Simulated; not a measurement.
# Ti (P6_3/mmc, 2 atoms in the cell): in-plane stress against strain, fitted and tested on a withheld row

System: Ti (P6_3/mmc, 2 atoms in the cell), 2 Ti in the cell. From the study “Ti (P6_3/mmc, 2 atoms in the cell): modes against biaxial strain in the (0001) plane, that of a and b”.

Method: DFT PBEsol, scalar-relativistic, plane waves, PAW; PAW set soft_1. Settings shared by all rows: cutoff 420 eV. The PAW files were made for PBE; the program adapts parts of them to the functional of the run, but their partial waves stay those of PBE, an approximation that was not tested in this session. Only the zone centre was solved, so an instability at another wavevector cannot show here.

Stress is positive in compression; energies are extrapolated to zero smearing, and E0 is that at rest; the edges not held and the atoms are relaxed in each cell; all runs use 18×18×12 k points and Methfessel-Paxton smearing of 0.2 eV.

Computed values, one withheld:

| strain (%) | in-plane stress (GPa) |
| --- | --- |
| -4 | 8.56 |
| -3 | 6.44 |
| -2 | 4.29 |
| -1 | 2.12 |
| 0 | -0.01 |
| 1 | -2.03 |
| 2 | ? |
| 3 | -5.69 |
| 4 | -7.25 |

Fit the rows given and predict the in-plane stress at strain = 2 %.

**Law.** Hooke's law makes the stress proportional to the strain at first, and higher-order elasticity bends the line, so a cubic is fitted; stress is positive in compression. In symbols, σ = c0 + c1 x + c2 x² + c3 x³, x in %, with in-plane stress in GPa.

**Fit.** Least squares on 8 rows gives c0 = 0.0027861, c1 = -2.0837, c2 = 0.040968 and c3 = 0.006733.

| strain (%) | computed | fit | computed − fit |
| --- | --- | --- | --- |
| -4 | 8.56 | 8.562 | -0.002 |
| -3 | 6.44 | 6.441 | -0.001 |
| -2 | 4.29 | 4.280 | 0.010 |
| -1 | 2.12 | 2.121 | -0.001 |
| 0 | -0.01 | 0.003 | -0.013 |
| 1 | -2.03 | -2.033 | 0.003 |
| 3 | -5.69 | -5.698 | 0.008 |
| 4 | -7.25 | -7.246 | -0.004 |

The slope at zero strain gives a biaxial modulus of −100 c1 = 208 GPa in the (0001) plane, that of a and b.

**Prediction.** At strain = 2 % the law predicts -3.947 GPa. The computed value is -3.93 GPa, 0.017 above the prediction (0.4 % of it). The row lies between fitted rows, so this is an interpolation. The miss is 2.5 times the rms residual of the fit, 0.007.

Wall times in the study that this comes from, which may hold more runs than are used here (PBEsol, Ti, 2 atoms, cutoff 420 eV), all on 4 threads of Arm Neoverse V2, shared host:

| run | k-mesh | runs | wall time |
| --- | --- | --- | --- |
| cell relaxation | 18×18×10 | 1 | 8.6 s |
| cell relaxation | 18×18×12 | 9 | 5.4 to 8.6 s each |
| DFPT phonons | 18×18×12 | 9 | 20 to 23 s each |

[Hosts, paths, dates, database ids (printed as entryN), source tags and the programs' standing remarks are cut or masked in the printed files.]
